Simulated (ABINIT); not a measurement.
An input for ABINIT 10.8.3 (AlP (P6_3mc)):

```
acell 3*1.0 Angstrom
rprim 
  3.863482788917 0.000000000021 0.000000000000
  -1.931741394477 3.345874242275 0.000000000000
  0.000000000000 0.000000000000 6.341443150000
ntypat 2
znucl 13 15
natom 4
typat 1 1 2 2
xred 
  0.333333333333 0.666666666667 0.000069000000
  0.666666666667 0.333333333333 0.500069000000
  0.333333333333 0.666666666667 0.374931000000
  0.666666666667 0.333333333333 0.874931000000
pp_dirpath "pseudos"
pseudos "Al.upf, P.upf"
ecut 18
ngkpt 3 3 2
nshiftk 1
shiftk 0 0 0
kptopt 1
chksymbreak 0
istwfk *1
occopt 1
irdwfk 1
optdriver 3
nband 457
ecuteps 9
inclvkb 2
awtr 1
symchi 1
indata_prefix "in"
outdata_prefix "out"
tmpdata_prefix "tmp"
```

```sh
OMP_NUM_THREADS=1 mpirun -n 4 abinit run.abi > log
```

Estimate wall time and host memory on 4 MPI ranks of Arm Neoverse V1, shared host.

It took 85 s; on shared hardware allow 43 s to 2.8 min. Peak host memory was 1.5 GiB.

[Paths, hosts, dates, memory and timing lines, banners, echoed tables and standing remarks are left out of the program output.]

[Logs are printed without paths, hosts, clocks, repeated set-up lines and the standing remarks that a program may print on its own settings, such as how far it seeks lower states.]

[Runs of the session that timed out or met a known fault of the program may be left out.]

[Hosts, paths, dates, database ids (printed as entryN), source tags and the programs' standing remarks are cut or masked in the printed files.]

[G0W0 gaps are taken among the corrected bands and points alone; a level outside them can change the order at an edge.]

[Where the unnamed code stands beside ABINIT at settings called matched, ABINIT's density can come from a denser mesh and the files from another edition; pairs whose starting gaps differed by over 0.03 eV were left out, so agreement reads better than it is.]
